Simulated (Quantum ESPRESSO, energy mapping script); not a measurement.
# FeBO3: J from the energies of magnetic orders (isotropic strain to volume × 1.05)

Aim: the exchange couplings of FeBO3 from the energies of a few collinear orders, and the ordering temperature that they give.

Calculated with Quantum ESPRESSO 7.5; PBE with U = 4.5 eV on Fe d, ortho-atomic projectors; plane waves, U on orthogonalised atomic orbitals unless named otherwise, collinear spin, no spin–orbit coupling.

## (1) The starting structure

Symmetry: R-3c, No. 167, trigonal system. The conventional cell has a = 4.702 Å, b = 4.702 Å, c = 14.731 Å, α = 90.00°, β = 90.00°, γ = 120.00°. Nearest to Fe lie 6 O at 2.06 Å. Nearest to B lie 3 O at 1.40 Å. O has 1 B at 1.40 Å and 2 Fe at 2.06 Å nearest. Farther neighbours and most contacts between anions are not listed.

This cell differs from the given one by: isotropic strain to volume × 1.05. Atoms follow the cell and are not relaxed.

The U corrects the self-interaction that lets semilocal functionals spread d and f electrons too far. Its value here is typed, not computed. These runs use Quantum ESPRESSO.

## (2) Order 1: parallel, cell A of 10 atoms

The parallel order is the zero of energy for this cell and mesh.

The potential files are GBRV's for PBE; pw.x takes the functional from them.

The input, pw.in:

```
&control
  calculation = 'scf'
  prefix = 'pw'
  outdir = './tmp/'
  pseudo_dir = './pseudo/'
  verbosity = 'low'
/
&system
  ibrav = 0
  nat = 10
  ntyp = 3
  ecutwfc = 45
  ecutrho = 360
  nbnd = 55
  occupations = 'smearing'
  smearing = 'fd'
  degauss = 0.00367493
  nspin = 2
  starting_magnetization(1) = 0.2500
/
&electrons
  conv_thr = 2.5e-08
  electron_maxstep = 120
  mixing_beta = 0.3
  mixing_mode = 'plain'
/
ATOMIC_SPECIES
  Fe 55.8450 Fe.upf
  B 10.8100 B.upf
  O 15.9990 O.upf
CELL_PARAMETERS angstrom
  -2.35092477 4.07192115 0.00000000
  -4.70184955 0.00000000 0.00000000
  -2.35092477 1.35730705 4.91021080
ATOMIC_POSITIONS crystal
  Fe 0.00000000 0.00000000 0.00000000
  Fe 0.50000000 0.50000000 0.50000000
  B 0.75000000 0.75000000 0.75000000
  B 0.25000000 0.25000000 0.25000000
  O 0.75000000 0.45190000 0.75000000
  O 0.04810000 0.75000000 0.75000000
  O 0.45190000 0.04810000 0.75000000
  O 0.25000000 0.54810000 0.25000000
  O 0.95190000 0.25000000 0.25000000
  O 0.54810000 0.95190000 0.25000000
K_POINTS automatic
  6 6 6 0 0 0
HUBBARD {ortho-atomic}
U Fe-3d 4.5
```

Command:

```console
$ OMP_NUM_THREADS=1 mpirun -n 16 pw.x -nk 16 -in pw.in > pw.out
```

Log:

```text
Program PWSCF v.7.5 starts
[...]
unit-cell volume          =     634.4024 (a.u.)^3
     number of atoms/cell      =           10
[...]
number of electrons       =        74.00
     number of Kohn-Sham states=           55
     kinetic-energy cutoff     =      45.0000  Ry
     charge density cutoff     =     360.0000  Ry
     scf convergence threshold =      2.5E-08
[...]
Exchange-correlation= SLA  PW   PBE  PBE
[...]
Hubbard projectors: ortho-atomic
     Hubbard parameters of DFT+U (Dudarev formulation) in eV:
[...]
atomic species   magnetization
[...]
12 Sym. Ops., with inversion, found ( 6 have fractional translation)
[...]
number of k points=    32  Fermi-Dirac smearing, width (Ry)=  0.0037
[...]
Number of occupied Hubbard levels =   10.0000
     Atomic wfc used for Hubbard projectors are orthogonalized
[...]
iteration #  1     ecut=    45.00 Ry     beta= 0.30
[...]
Number of occupied Hubbard levels =   10.3962
     total energy              =    -707.16072741 Ry
     estimated scf accuracy    <       1.70211002 Ry
     total magnetization       =    10.00 Bohr mag/cell
     absolute magnetization    =    10.00 Bohr mag/cell
     iteration #  2     ecut=    45.00 Ry     beta= 0.30
[...]
total energy              =    -707.46596803 Ry
     estimated scf accuracy    <       0.12639654 Ry
     total magnetization       =    10.00 Bohr mag/cell
     absolute magnetization    =    10.00 Bohr mag/cell
     iteration #  3     ecut=    45.00 Ry     beta= 0.30
[...]
total energy              =    -707.49337568 Ry
     estimated scf accuracy    <       0.05788849 Ry
     total magnetization       =    10.00 Bohr mag/cell
     absolute magnetization    =    10.00 Bohr mag/cell
     iteration #  4     ecut=    45.00 Ry     beta= 0.30
[...]
total energy              =    -707.49625500 Ry
     estimated scf accuracy    <       0.00537338 Ry
     total magnetization       =    10.00 Bohr mag/cell
     absolute magnetization    =    10.00 Bohr mag/cell
     iteration #  5     ecut=    45.00 Ry     beta= 0.30
[...]
total energy              =    -707.49714112 Ry
     estimated scf accuracy    <       0.00030637 Ry
     total magnetization       =    10.00 Bohr mag/cell
     absolute magnetization    =    10.00 Bohr mag/cell
     iteration #  6     ecut=    45.00 Ry     beta= 0.30
[...]
total energy              =    -707.49727697 Ry
     estimated scf accuracy    <       0.00059395 Ry
     total magnetization       =    10.00 Bohr mag/cell
     absolute magnetization    =    10.01 Bohr mag/cell
     iteration #  7     ecut=    45.00 Ry     beta= 0.30
[...]
total energy              =    -707.49728351 Ry
     estimated scf accuracy    <       0.00010405 Ry
     total magnetization       =    10.00 Bohr mag/cell
     absolute magnetization    =    10.01 Bohr mag/cell
     iteration #  8     ecut=    45.00 Ry     beta= 0.30
[...]
total energy              =    -707.49730908 Ry
     estimated scf accuracy    <       0.00000933 Ry
     total magnetization       =    10.00 Bohr mag/cell
     absolute magnetization    =    10.01 Bohr mag/cell
     iteration #  9     ecut=    45.00 Ry     beta= 0.30
[...]
total energy              =    -707.49731166 Ry
     estimated scf accuracy    <       0.00000062 Ry
     total magnetization       =    10.00 Bohr mag/cell
     absolute magnetization    =    10.01 Bohr mag/cell
     iteration # 10     ecut=    45.00 Ry     beta= 0.30
[...]
total energy              =    -707.49731202 Ry
     estimated scf accuracy    <       0.00000006 Ry
     total magnetization       =    10.00 Bohr mag/cell
     absolute magnetization    =    10.01 Bohr mag/cell
     iteration # 11     ecut=    45.00 Ry     beta= 0.30
[...]
total energy              =    -707.49731212 Ry
     estimated scf accuracy    <       0.00000007 Ry
     total magnetization       =    10.00 Bohr mag/cell
     absolute magnetization    =    10.01 Bohr mag/cell
     iteration # 12     ecut=    45.00 Ry     beta= 0.30
[...]
Magnetic moment per site  (integrated on atomic sphere of radius R)
     atom   1 (R=0.181)  charge= 13.0596  magn=  4.0953
     atom   2 (R=0.181)  charge= 13.0596  magn=  4.0953
     atom   3 (R=0.123)  charge=  0.7683  magn=  0.0102
     atom   4 (R=0.123)  charge=  0.7683  magn=  0.0102
     atom   5 (R=0.123)  charge=  3.7513  magn=  0.1362
     atom   6 (R=0.123)  charge=  3.7513  magn=  0.1362
     atom   7 (R=0.123)  charge=  3.7513  magn=  0.1362
     atom   8 (R=0.123)  charge=  3.7513  magn=  0.1362
     atom   9 (R=0.123)  charge=  3.7513  magn=  0.1362
     atom  10 (R=0.123)  charge=  3.7513  magn=  0.1362
     End of self-consistent calculation
[...]
-0.000  0.000  0.173 -0.035  0.074
       0.000 -0.074 -0.035  0.101  0.000
      -0.000 -0.035  0.074  0.000  0.101
     Number of occupied Hubbard levels =   11.2342
 ------ SPIN UP ------------
          k = 0.0000 0.0000 0.0000 (  3235 PWs)   bands (ev):
   -84.0748 -84.0745 -50.0415 -50.0415 -50.0397 -50.0397 -49.9218 -49.9187
   -12.0124 -10.9690 -10.0719 -10.0719  -9.6980  -9.6980  -0.4502  -0.4502
    -0.0705  -0.0207  -0.0207   0.5104   0.7611   0.7611   0.9701   0.9926
     0.9926   1.5837   1.9278   1.9278   1.9915   4.3045   4.3045   4.5703
     5.0772   5.5499   5.5499   6.4302   6.4579   6.4579   7.1876   7.1876
     7.5388   7.5388  12.9403  13.7809  15.6236  17.8545  19.2899  19.2899
    19.4416  19.9095  20.0897  20.9216  20.9216  22.1965  22.1965
          k = 0.0000 0.0000 0.1596 (  3269 PWs)   bands (ev):
   -84.0748 -84.0746 -50.0414 -50.0414 -50.0398 -50.0398 -49.9216 -49.9189
   -11.9506 -11.0488 -10.0482 -10.0482  -9.7246  -9.7246  -0.4021  -0.4021
     0.0295   0.0295   0.0416   0.4841   0.6690   0.6690   0.8310   0.8310
     0.8642   1.5105   2.1899   2.1899   2.2478   4.1420   4.1420   4.4744
[...]
19.6591  19.8896  19.9428  20.7768  20.7768  22.4308  22.4308
          k = 0.0000 0.0000 0.3192 (  3242 PWs)   bands (ev):
[...]
19.6987  19.7352  20.4684  20.4684  20.5527  22.8864  22.8865
          k = 0.0000 0.0000-0.4788 (  3266 PWs)   bands (ev):
[...]
20.0819  20.0819  20.0819  20.0819  21.8119  21.8119  23.2844
          k =-0.1667-0.0962-0.0532 (  3258 PWs)   bands (ev):
[...]
19.3602  19.9625  20.6013  20.8066  21.1169  22.2087  22.5942
          k =-0.1667-0.0962 0.1064 (  3262 PWs)   bands (ev):
[...]
19.5586  20.1059  20.1394  20.8726  20.9396  22.4009  22.4399
          k =-0.1667-0.0962 0.2660 (  3234 PWs)   bands (ev):
[...]
19.6376  19.8072  20.4856  20.5575  21.1328  22.6072  22.8449
          k =-0.1667-0.0962-0.5320 (  3239 PWs)   bands (ev):
[...]
19.3634  20.2901  20.4388  21.0011  21.4738  22.1868  23.1775
          k =-0.1667-0.0962-0.3724 (  3249 PWs)   bands (ev):
[...]
19.2990  20.3339  20.7374  20.9484  20.9639  22.4991  22.9682
          k =-0.1667-0.0962-0.2128 (  3236 PWs)   bands (ev):
[...]
19.2491  20.1226  20.5920  20.7875  21.0093  22.5775  22.7328
          k =-0.3333-0.1925-0.1064 (  3242 PWs)   bands (ev):
[...]
k =-0.3333-0.1925 0.0532 (  3234 PWs)   bands (ev):
[...]
[... cut ...]
[...]
k =-0.1667-0.0962-0.2128 (  3236 PWs)   bands (ev):
[...]
k =-0.3333-0.1925-0.1064 (  3242 PWs)   bands (ev):
[...]
k =-0.3333-0.1925 0.0532 (  3234 PWs)   bands (ev):
[...]
k =-0.3333-0.1925 0.2128 (  3228 PWs)   bands (ev):
[...]
k =-0.3333-0.1925-0.5852 (  3222 PWs)   bands (ev):
[...]
k =-0.3333-0.1925-0.4256 (  3230 PWs)   bands (ev):
[...]
k =-0.3333-0.1925-0.2660 (  3250 PWs)   bands (ev):
[...]
k = 0.5000 0.2887 0.1596 (  3224 PWs)   bands (ev):
[...]
k = 0.5000 0.2887 0.3192 (  3219 PWs)   bands (ev):
[...]
k = 0.5000 0.2887 0.4788 (  3214 PWs)   bands (ev):
[...]
k = 0.5000 0.2887-0.3192 (  3220 PWs)   bands (ev):
[...]
k =-0.3333 0.0000-0.1596 (  3235 PWs)   bands (ev):
[...]
k =-0.3333 0.0000 0.0000 (  3235 PWs)   bands (ev):
[...]
k =-0.3333 0.0000-0.6384 (  3231 PWs)   bands (ev):
[...]
k =-0.3333 0.0000-0.4788 (  3240 PWs)   bands (ev):
[...]
k = 0.5000 0.4811 0.1064 (  3236 PWs)   bands (ev):
[...]
k = 0.5000 0.4811 0.2660 (  3225 PWs)   bands (ev):
[...]
k = 0.5000 0.4811 0.4256 (  3223 PWs)   bands (ev):
[...]
k = 0.5000 0.4811-0.3724 (  3226 PWs)   bands (ev):
[...]
19.5776  20.3620  21.4120  22.0634  22.6836  22.8021  23.1086
          k = 0.5000 0.4811-0.2128 (  3225 PWs)   bands (ev):
[...]
19.5726  20.4558  21.5024  22.1649  22.6226  22.6888  23.3272
          k = 0.5000 0.4811-0.0532 (  3234 PWs)   bands (ev):
[...]
19.7738  20.6534  21.6274  21.8453  22.1504  22.7662  23.2189
          k = 0.3333 0.5774-0.0000 (  3238 PWs)   bands (ev):
[...]
20.2018  20.3137  21.1945  21.9049  22.0952  23.0069  23.0446
          k = 0.3333 0.5774 0.1596 (  3232 PWs)   bands (ev):
[...]
-10.8733 -10.8733  -9.9388  -9.9388  -9.6108  -9.6108   1.6556   1.6556
     2.1832   2.1832   2.7559   2.7559   3.6314   3.6314   4.2993   4.2993
     4.8823   4.8823   5.6778   5.6778   6.5029   6.5029   7.1135   7.1135
     9.7628   9.7628   9.8966   9.8966  10.2364  10.2364  10.5217  10.5217
    11.0857  11.0857  15.1395  15.1395  17.0681  17.0681  18.2023  18.2023
    20.2214  20.2214  21.5312  21.5312  22.4720  22.4720  23.4526
     the Fermi energy is     8.6609 ev
!    total energy              =    -707.49731224 Ry
     estimated scf accuracy    <          1.6E-09 Ry
     smearing contrib. (-TS)   =      -0.00000000 Ry
     internal energy E=F+TS    =    -707.49731224 Ry
     The total energy is F=E-TS. E is the sum of the following terms:
     one-electron contribution =    -384.78063182 Ry
     hartree contribution      =     227.72801530 Ry
     xc contribution           =    -108.39256529 Ry
     ewald contribution        =    -442.22563805 Ry
     Hubbard energy            =       0.17350762 Ry
     total magnetization       =    10.00 Bohr mag/cell
     absolute magnetization    =    10.01 Bohr mag/cell
     convergence has been achieved in  12 iterations
=------------------------------------------------------------------------------=
   JOB DONE.
=------------------------------------------------------------------------------=
```

It took 21 s on 16 MPI ranks of Arm Neoverse V2, shared host; peak memory 2 GiB; 5.6 min of CPU time.

Spin moment in the sphere by atom:

| atom | spin moment in the sphere (μB) |
| --- | --- |
| Fe1 | 4.10 |
| Fe2 | 4.10 |
| B3 | 0.01 |
| B4 | 0.01 |
| O5 | 0.14 |
| O6 | 0.14 |
| O7 | 0.14 |
| O8 | 0.14 |
| O9 | 0.14 |
| O10 | 0.14 |

The run ends ferromagnetic.

## (3) Order 2: compensated +−, cell A of 10 atoms

This order reverses 6 of the 6 neighbours at 3.66 Å, 0 of the 6 neighbours at 4.70 Å and 0 of the 6 neighbours at 5.61 Å, counted for an average magnetic atom.

Edit pw.in of step 2 so:

```diff
@@ -10,6 +10,6 @@
   nat = 10
-  ntyp = 3
+  ntyp = 4
   ecutwfc = 45
   ecutrho = 360
-  nbnd = 55
+  nbnd = 50
   occupations = 'smearing'
@@ -19,2 +19,3 @@
   starting_magnetization(1) = 0.2500
+  starting_magnetization(2) = -0.2500
 /
@@ -27,3 +28,4 @@
 ATOMIC_SPECIES
-  Fe 55.8450 Fe.upf
+  Fe1 55.8450 Fe.upf
+  Fe2 55.8450 Fe.upf
   B 10.8100 B.upf
@@ -35,4 +37,4 @@
 ATOMIC_POSITIONS crystal
-  Fe 0.00000000 0.00000000 0.00000000
-  Fe 0.50000000 0.50000000 0.50000000
+  Fe1 0.00000000 0.00000000 0.00000000
+  Fe2 0.50000000 0.50000000 0.50000000
   B 0.75000000 0.75000000 0.75000000
@@ -48,2 +50,3 @@
 HUBBARD {ortho-atomic}
-U Fe-3d 4.5
+U Fe1-3d 4.5
+U Fe2-3d 4.5
```

Log:

```text
[banner, memory and clock lines left out]
Program PWSCF v.7.5 starts
[...]
unit-cell volume          =     634.4024 (a.u.)^3
     number of atoms/cell      =           10
[...]
number of electrons       =        74.00
     number of Kohn-Sham states=           50
     kinetic-energy cutoff     =      45.0000  Ry
     charge density cutoff     =     360.0000  Ry
     scf convergence threshold =      2.5E-08
[...]
Exchange-correlation= SLA  PW   PBE  PBE
[...]
Hubbard projectors: ortho-atomic
     Hubbard parameters of DFT+U (Dudarev formulation) in eV:
[...]
atomic species   magnetization
[...]
6 Sym. Ops., with inversion, found
[...]
number of k points=    40  Fermi-Dirac smearing, width (Ry)=  0.0037
[...]
Number of occupied Hubbard levels =   10.0000
     Atomic wfc used for Hubbard projectors are orthogonalized
[...]
iteration #  1     ecut=    45.00 Ry     beta= 0.30
[...]
Number of occupied Hubbard levels =   10.4207
     total energy              =    -707.17565940 Ry
     estimated scf accuracy    <       1.67966949 Ry
     total magnetization       =     0.00 Bohr mag/cell
     absolute magnetization    =     9.56 Bohr mag/cell
     iteration #  2     ecut=    45.00 Ry     beta= 0.30
[...]
total energy              =    -707.48167832 Ry
     estimated scf accuracy    <       0.13274266 Ry
     total magnetization       =     0.00 Bohr mag/cell
     absolute magnetization    =     8.79 Bohr mag/cell
     iteration #  3     ecut=    45.00 Ry     beta= 0.30
[...]
total energy              =    -707.50849921 Ry
     estimated scf accuracy    <       0.05736031 Ry
     total magnetization       =    -0.00 Bohr mag/cell
     absolute magnetization    =     8.99 Bohr mag/cell
[...]
total energy              =    -707.51364933 Ry
[...]
iteration # 11     ecut=    45.00 Ry     beta= 0.30
[...]
total energy              =    -707.51364945 Ry
     estimated scf accuracy    <       0.00000018 Ry
     total magnetization       =     0.00 Bohr mag/cell
     absolute magnetization    =     9.01 Bohr mag/cell
     iteration # 12     ecut=    45.00 Ry     beta= 0.30
[...]
Magnetic moment per site  (integrated on atomic sphere of radius R)
     atom   1 (R=0.181)  charge= 13.0707  magn=  4.0490
     atom   2 (R=0.181)  charge= 13.0707  magn= -4.0490
     atom   3 (R=0.123)  charge=  0.7683  magn= -0.0000
[...]
k =-0.1667-0.0962 0.1064 (  3262 PWs)   bands (ev):
[...]
k =-0.1667-0.0962 0.2660 (  3234 PWs)   bands (ev):
[...]
k =-0.1667-0.0962-0.5320 (  3239 PWs)   bands (ev):
[...]
k =-0.1667-0.0962-0.3724 (  3249 PWs)   bands (ev):
[...]
k =-0.1667-0.0962-0.2128 (  3236 PWs)   bands (ev):
[...]
k =-0.3333-0.1925-0.1064 (  3242 PWs)   bands (ev):
[...]
[... cut ...]
[...]
k =-0.3333-0.1925-0.2660 (  3250 PWs)   bands (ev):
[...]
k = 0.5000 0.2887-0.3192 (  3220 PWs)   bands (ev):
[...]
k =-0.3333 0.0000-0.1596 (  3235 PWs)   bands (ev):
[...]
k =-0.3333 0.0000 0.0000 (  3235 PWs)   bands (ev):
[...]
k =-0.3333 0.0000-0.6384 (  3231 PWs)   bands (ev):
[...]
k =-0.3333 0.0000-0.4788 (  3240 PWs)   bands (ev):
[...]
k = 0.5000 0.4811 0.4256 (  3223 PWs)   bands (ev):
[...]
k = 0.5000 0.4811-0.3724 (  3226 PWs)   bands (ev):
[...]
k = 0.5000 0.4811-0.2128 (  3225 PWs)   bands (ev):
[...]
k = 0.5000 0.4811-0.0532 (  3234 PWs)   bands (ev):
[...]
k = 0.3333 0.5774-0.0000 (  3238 PWs)   bands (ev):
[...]
k = 0.3333 0.5774 0.1596 (  3232 PWs)   bands (ev):
[...]
k =-0.3333 0.0000 0.1596 (  3235 PWs)   bands (ev):
[...]
k =-0.3333 0.0000 0.6384 (  3231 PWs)   bands (ev):
[...]
k = 0.5000-0.4811-0.1064 (  3236 PWs)   bands (ev):
[...]
k = 0.5000-0.4811-0.2660 (  3225 PWs)   bands (ev):
[...]
k = 0.5000-0.4811-0.4256 (  3223 PWs)   bands (ev):
[...]
k = 0.5000-0.4811 0.3724 (  3226 PWs)   bands (ev):
[...]
k = 0.5000-0.4811 0.2128 (  3225 PWs)   bands (ev):
[...]
19.2132  20.2700
          k = 0.5000-0.4811 0.0532 (  3234 PWs)   bands (ev):
[...]
6.3621   6.4903   6.6786   6.9847   7.3734  10.0666  10.0996  10.1933
    10.7023  10.7592  14.7741  14.9517  16.7552  16.9355  17.3391  18.3070
    19.3571  20.3934
     the Fermi energy is     8.7558 ev
!    total energy              =    -707.51364959 Ry
     estimated scf accuracy    <          4.2E-09 Ry
     smearing contrib. (-TS)   =      -0.00000000 Ry
     internal energy E=F+TS    =    -707.51364959 Ry
     The total energy is F=E-TS. E is the sum of the following terms:
     one-electron contribution =    -384.98168070 Ry
     hartree contribution      =     227.87575820 Ry
     xc contribution           =    -108.36542633 Ry
     ewald contribution        =    -442.22563805 Ry
     Hubbard energy            =       0.18333729 Ry
     total magnetization       =     0.00 Bohr mag/cell
     absolute magnetization    =     9.01 Bohr mag/cell
     convergence has been achieved in  12 iterations
```

Elapsed: 22 s, on 16 MPI ranks; peak memory 2.4 GiB; 5.8 min of CPU time.

Spin moment in the sphere by atom:

| atom | spin moment in the sphere (μB) |
| --- | --- |
| Fe1 | 4.05 |
| Fe2 | -4.05 |
| B3 | 0.00 |
| B4 | 0.00 |
| O5 | 0.00 |
| O6 | 0.00 |
| O7 | 0.00 |
| O8 | 0.00 |
| O9 | 0.00 |
| O10 | 0.00 |

The run ends antiferromagnetic, 111.14 meV a magnetic atom below the parallel order of its cell.

## (4) Run 3 (parallel; cell B, 20 atoms)

The parallel order again, as the reference for this cell.

The input, pw.in:

```
&control
  calculation = 'scf'
  prefix = 'pw'
  outdir = './tmp/'
  pseudo_dir = './pseudo/'
  verbosity = 'low'
/
&system
  ibrav = 0
  nat = 20
  ntyp = 3
  ecutwfc = 45
  ecutrho = 360
  nbnd = 105
  occupations = 'smearing'
  smearing = 'fd'
  degauss = 0.00367493
  nspin = 2
  starting_magnetization(1) = 0.2500
/
&electrons
  conv_thr = 5.0e-08
  electron_maxstep = 120
  mixing_beta = 0.3
  mixing_mode = 'plain'
/
ATOMIC_SPECIES
  Fe 55.8450 Fe.upf
  B 10.8100 B.upf
  O 15.9990 O.upf
CELL_PARAMETERS angstrom
  -2.35092477 4.07192115 0.00000000
  2.35092477 1.35730705 4.91021080
  4.70184955 2.71461410 -4.91021080
ATOMIC_POSITIONS crystal
  Fe 0.00000000 0.00000000 0.00000000
  Fe 0.50000000 0.50000000 0.50000000
  Fe 0.00000000 0.00000000 0.50000000
  Fe 0.50000000 0.50000000 0.00000000
  B 0.00000000 0.50000000 0.75000000
  B 0.50000000 0.00000000 0.25000000
  B 0.00000000 0.50000000 0.25000000
  B 0.50000000 0.00000000 0.75000000
  O 0.35095000 0.14905000 0.39905000
  O 0.85095000 0.64905000 0.89905000
  O 0.79810000 0.00000000 0.25000000
  O 0.29810000 0.50000000 0.75000000
  O 0.85095000 0.35095000 0.60095000
  O 0.35095000 0.85095000 0.10095000
  O 0.64905000 0.85095000 0.60095000
  O 0.14905000 0.35095000 0.10095000
  O 0.20190000 0.00000000 0.75000000
  O 0.70190000 0.50000000 0.25000000
  O 0.14905000 0.64905000 0.39905000
  O 0.64905000 0.14905000 0.89905000
K_POINTS automatic
  5 4 3 0 0 0
HUBBARD {ortho-atomic}
U Fe-3d 4.5
```

Command:

```console
$ OMP_NUM_THREADS=1 mpirun -n 16 pw.x -nk 8 -in pw.in > pw.out
```

Log:

```text
[banner, memory and clock lines left out]
Program PWSCF v.7.5 starts
[...]
unit-cell volume          =    1268.8048 (a.u.)^3
     number of atoms/cell      =           20
[...]
number of electrons       =       148.00
     number of Kohn-Sham states=          105
     kinetic-energy cutoff     =      45.0000  Ry
     charge density cutoff     =     360.0000  Ry
[...]
The total energy is F=E-TS. E is the sum of the following terms:
     one-electron contribution =    -769.55982520 Ry
     hartree contribution      =     455.45461738 Ry
     xc contribution           =    -216.78514229 Ry
     ewald contribution        =    -884.45127638 Ry
     Hubbard energy            =       0.34699385 Ry
     total magnetization       =    20.00 Bohr mag/cell
     absolute magnetization    =    20.02 Bohr mag/cell
     convergence has been achieved in  12 iterations
[key lines of the parts left out:]
!    total energy              =   -1414.99463265 Ry
the Fermi energy is     8.6541 ev
```

Run time: 90 s. Hardware: 16 MPI ranks; peak memory 3.1 GiB.

The run ends ferromagnetic. For each magnetic atom its energy differs from the parallel run of the first cell by -0.03 meV, an error that one common reference would have brought in.

[end of part 1 of 2]

[Logs and program files are shortened in this print: banners, set-up blocks, solver, clock and traceback lines can be left out without a mark of their own.]

[Logs are printed without paths, hosts, clocks, repeated set-up lines and the standing remarks that a program may print on its own settings, such as how far it seeks lower states.]

[Hosts, paths, dates, database ids (printed as entryN), source tags and the programs' standing remarks are cut or masked in the printed files.]

[Where a cell is said to come from a database of computed structures, the database is the Materials Project.]
